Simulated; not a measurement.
The system is MgO (Periclase, Fm-3m), space group Fm-3m.

```
Mg O
1.0
     0.00000    2.10093    2.10093
     2.10093    0.00000    2.10093
     2.10093    2.10093    0.00000
Mg O
1 1
Direct
  0.00000 0.00000 0.00000
  0.50000 0.50000 0.50000
```

Level of theory: DFT LDA, scalar-relativistic, plane waves, PAW; PAW set soft_1. Run with cutoff 420 eV, 8×8×8 k-mesh, 4×4×4 q-mesh, fixed occupations, volume 1.03 of the rest volume, PAW set soft 1. The PAW files were made for PBE and serve the other functionals too.

The database entry behind the starting cell differs from later determinations by our own check (about 0.1 % long), so it need not match the best structure at ambient conditions.

Question: Give the static dielectric tensor (ions relaxed, fixed cell) at this level of theory.

Cubic symmetry reduces a second-rank tensor to one number. Polar modes add to the electronic screening, so the static value lies above ε∞ (3.22 on average), here by 7.51. The static dielectric tensor (ions relaxed, fixed cell) is isotropic, 10.72.

Static dielectric tensor (ions relaxed, fixed cell):

```
10.72  0.00  0.00
 0.00 10.72  0.00
 0.00  0.00 10.72
```

Measured cost: 20 s on 4 threads of Arm Neoverse V2, shared host (DFPT phonons, LDA, MgO, 2 atoms, k-mesh 8×8×8, cutoff 420 eV, q-mesh 4×4×4).

[Logs are printed without paths, hosts, clocks, repeated set-up lines and the standing remarks that a program may print on its own settings, such as how far it seeks lower states.]

[Hosts, paths, dates, database ids (printed as entryN), source tags and the programs' standing remarks are cut or masked in the printed files.]
